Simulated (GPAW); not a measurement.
# Optical spectrum of BaTe, level by level, part 2 of 2

Aim: to see which settings the spectrum of BaTe depends on, and what each costs. The cell comes from an older database entry, whose edges can differ from later determinations, mostly by under a per cent.

GPAW 26.7.0; DFT, PBE, plane-wave PAW (GPAW data sets), scalar-relativistic, RPA, optical limit.

So far, electronic dielectric constant ε∞, mean over x, y and z (by symmetry where fewer were run): step 4 (dielectric function, RPA) 5.98.

The database entry behind the starting cell differs from later determinations by our own check (about 2.5 % short), so it need not match the best structure at ambient conditions.

**6. Fewer bands (continued)**

The runs together. The Im ε by photon energy; read off at these points:

| photon energy (eV) | base run | fewer bands |
| --- | --- | --- |
| 0.00 | 0 | 0 |
| 0.50 | 0.0359 | 0.0353 |
| 1.00 | 0.0944 | 0.0930 |
| 1.50 | 0.357 | 0.351 |
| 2.00 | 1.29 | 1.27 |
| 2.50 | 2.77 | 2.71 |
| 3.00 | 3.67 | 3.60 |
| 3.50 | 4.13 | 4.08 |
| 3.89 | 5.89 | 5.82 |
| 4.00 | 5.47 | 5.43 |
| 4.38 | 6.76 | 6.65 |
| 4.50 | 5.10 | 5.04 |
| 4.89 | 7.54 | 7.45 |
| 5.00 | 6.34 | 6.29 |
| 5.32 | 8.60 | 8.48 |
| 5.50 | 7.86 | 7.79 |
| 6.00 | 6.47 | 6.39 |
| 6.18 | 7.49 | 7.44 |
| 6.50 | 6.17 | 6.15 |
| 7.00 | 5.18 | 5.22 |
| 7.50 | 3.18 | 3.27 |
| 8.00 | 2.11 | 2.16 |
| 8.50 | 1.51 | 1.60 |
| 9.00 | 1.24 | 1.30 |
| 9.50 | 1.72 | 1.69 |
| 10.00 | 1.10 | 1.18 |
| 10.50 | 1.01 | 1.07 |
| 11.00 | 0.815 | 0.908 |
| 11.50 | 0.678 | - |
| 12.00 | 0.597 | - |
| 12.50 | 0.707 | - |
| 13.00 | 1.04 | - |
| 13.50 | 0.792 | - |
| 14.00 | 0.920 | - |
| 14.50 | 0.741 | - |

ε∞ goes from 5.98 to 5.94 and the main peak stays at 5.34 eV, at about the same cost with the bands' step included (this step alone took 5.2 s, against 8.7 s).

**7. Long-range kernel, α = 0.2 with scissors of 0.5 eV**

A model kernel that shifts strength to the edge, as excitons do.

This step: DFT, PBE, plane-wave PAW (GPAW data sets), scalar-relativistic, linear-response TDDFT with the long-range kernel, α = 0.2, optical limit (GPAW 26.7.0).

Contents of df.py:

```python
from gpaw.response.df import DielectricFunction

df = DielectricFunction('full.gpw', frequencies={'type': 'nonlinear', 'domega0': 0.03, 'omega2': 8},
                        ecut=50,
                        eta=0.1,
                        nbands=47,
                        eshift=0.5,
                        txt='df.txt')
for direction in ['x']:
    df.get_dielectric_function(xc='LR0.2', direction=direction, filename=f'df_{direction}.csv')
```

Command:

```
$ OMP_NUM_THREADS=1 python df.py
```

The program printed:

```text
Using integrator: PointIntegrator
NonLinearFrequencyDescriptor(from 0.000 to 59.487 eV, 487 points)
Nonperiodic BCs:  [False False False]
Using integrator: PointIntegrator
NonLinearFrequencyDescriptor(from 0.000 to 59.487 eV, 487 points)
Nonperiodic BCs:  [False False False]

Calculating chi0 body with:
    Ground state adapter containing:
    Number of spins: 1
    Number of kpoints: 512
    Number of irreducible kpoints: 29
    Number of completely occupied states: 8
    Number of partially occupied states: 8

    Linear response parametrization:
    q_c: [0.0, 0.0, 0.0]
[...]
Calculating chi0 optical extensions with:
    Ground state adapter containing:
    Number of spins: 1
    Number of kpoints: 512
    Number of irreducible kpoints: 29
    Number of completely occupied states: 8
    Number of partially occupied states: 8

    Linear response parametrization:
    Number of frequency points: 487
    Planewave cutoff: 50.0
    Number of bands: 47
    Number of planewaves: 59
    Broadening (eta): 0.1
Integrating chi0 head and wings.

Symmetries of q_c:
    Direct symmetries (Uq -> q): 48
    Indirect symmetries (TUq -> q): 0
In total 48 allowed symmetries.

29 groups of equivalent kpoints. 94.3359375% reduction.

Integral kind: spectral function wings
```

Wall time 8.4 s (1 thread of Intel Xeon 6975P-C (Granite Rapids), shared host); peak memory 0.31 GiB.

Numbers from this step:

| Property | Result |
| --- | --- |
| electronic dielectric constant ε∞, mean over x, y and z (by symmetry where fewer were run) | 5.860 |
| main peak of Im epsilon, first axis | 5.820 eV |
| centre of weight of the strongest loss peak in the window | 11.77 eV |

The Im ε has structure finer than the step of the table below, so its rows give means over 0.5 eV, whole bins alone (the curve runs from 0 to 15.0 eV). Peaks (eV: height): base run 2.28: 3.68, 3.89: 5.90, 4.38: 6.76, 4.89: 7.56, 5.32: 8.60, 6.18: 7.50; long-range kernel, α = 0.2 with scissors of 0.5 eV 2.78: 4.55, 4.38: 6.87, 4.89: 7.56, 5.37: 8.38, 5.82: 9.22, 6.66: 7.41.

The runs together. The Im ε by photon energy; means over each step:

| photon energy (eV) | base run | long-range kernel, α = 0.2 with scissors of 0.5 eV |
| --- | --- | --- |
| 0.5 | 0.0367 | 0.0259 |
| 1.0 | 0.0991 | 0.0608 |
| 1.5 | 0.525 | 0.131 |
| 2.0 | 1.69 | 0.660 |
| 2.5 | 2.92 | 2.12 |
| 3.0 | 3.08 | 3.53 |
| 3.5 | 4.06 | 3.73 |
| 4.0 | 5.30 | 4.94 |
| 4.5 | 5.65 | 6.16 |
| 5.0 | 6.72 | 6.46 |
| 5.5 | 7.55 | 7.41 |
| 6.0 | 6.33 | 7.69 |
| 6.5 | 6.24 | 6.40 |
| 7.0 | 5.35 | 5.95 |
| 7.5 | 3.18 | 4.90 |
| 8.0 | 1.98 | 2.85 |
| 8.5 | 1.60 | 1.86 |
| 9.0 | 1.18 | 1.51 |
| 9.5 | 1.57 | 1.14 |
| 10.0 | 1.21 | 1.54 |
| 10.5 | 1.01 | 1.17 |
| 11.0 | 0.773 | 0.986 |
| 11.5 | 0.623 | 0.758 |
| 12.0 | 0.587 | 0.618 |
| 12.5 | 0.723 | 0.587 |
| 13.0 | 0.915 | 0.730 |
| 13.5 | 0.843 | 0.921 |
| 14.0 | 0.908 | 0.846 |
| 14.5 | 0.800 | 0.909 |

ε∞ goes from 5.98 to 5.86, the main peak goes from 5.34 to 5.82 eV and the centre of weight of the strongest loss peak goes from 11.2 to 11.8 eV, at about the same cost with the bands' step included (this step alone took 8.4 s, against 8.7 s). Kernel and scissors change together here, so their effects are mixed.

**8. Runs side by side**

Times include the step that made the bands; memory is that of the last step alone.

Times are for 1 thread of Intel Xeon 6975P-C (Granite Rapids), shared host. Results by setting:

| no. | run | electronic dielectric constant ε∞, mean over x, y and z (by symmetry where fewer were run) | main peak of Im epsilon, first axis (eV) | time | memory (GiB) |
| --- | --- | --- | --- | --- | --- |
| 1 | dielectric function, RPA | 5.979 | 5.337 | 59 s | 0.31 |
| 2 | ALDA kernel | 6.370 | 5.323 | 63 s | 0.87 |
| 3 | fewer bands | 5.938 | 5.339 | 55 s | 0.3 |
| 4 | long-range kernel, α = 0.2 with scissors of 0.5 eV | 5.860 | 5.820 | 59 s | 0.31 |

**9. What came out**

```
electronic dielectric constant ε∞, mean over x, y and z (by symmetry where fewer were run) (RPA) : 5.98
main peak of Im epsilon, first axis                                                              : 5.34 eV
centre of weight of the strongest loss peak in the window, first axis                            : 11.2 eV
```

What this shows: ε∞ moves most in “ALDA kernel” (+7 %) and “long-range kernel, α = 0.2 with scissors of 0.5 eV” (-2 %). It changes by under 1 % in “fewer bands”. On the mesh the gap is 1.35 eV and the least direct gap 1.73 eV, so on this mesh the band edges lie at different points. Across the runs of step 8 the electronic dielectric constant ε∞, mean over x, y and z (by symmetry where fewer were run) runs from 5.86 (long-range kernel, α = 0.2 with scissors of 0.5 eV) to 6.37 (ALDA kernel). In the base spectrum excitons and phonon-assisted transitions are missing; PBE gaps are as a rule too small, which pulls the onset down and ε∞ up. Long-range and bootstrap kernels model the attraction of electron and hole only roughly. Spin-orbit coupling is left out although heavy atoms are present. The sum runs over mesh points, so small or evenly spaced maxima can still be ripples of the mesh.

[Machine, clock and banner lines and Python warnings are left out of the logs.]

[Logs are printed without paths, hosts, clocks, repeated set-up lines and the standing remarks that a program may print on its own settings, such as how far it seeks lower states.]

[Hosts, paths, dates, database ids (printed as entryN), source tags and the programs' standing remarks are cut or masked in the printed files.]
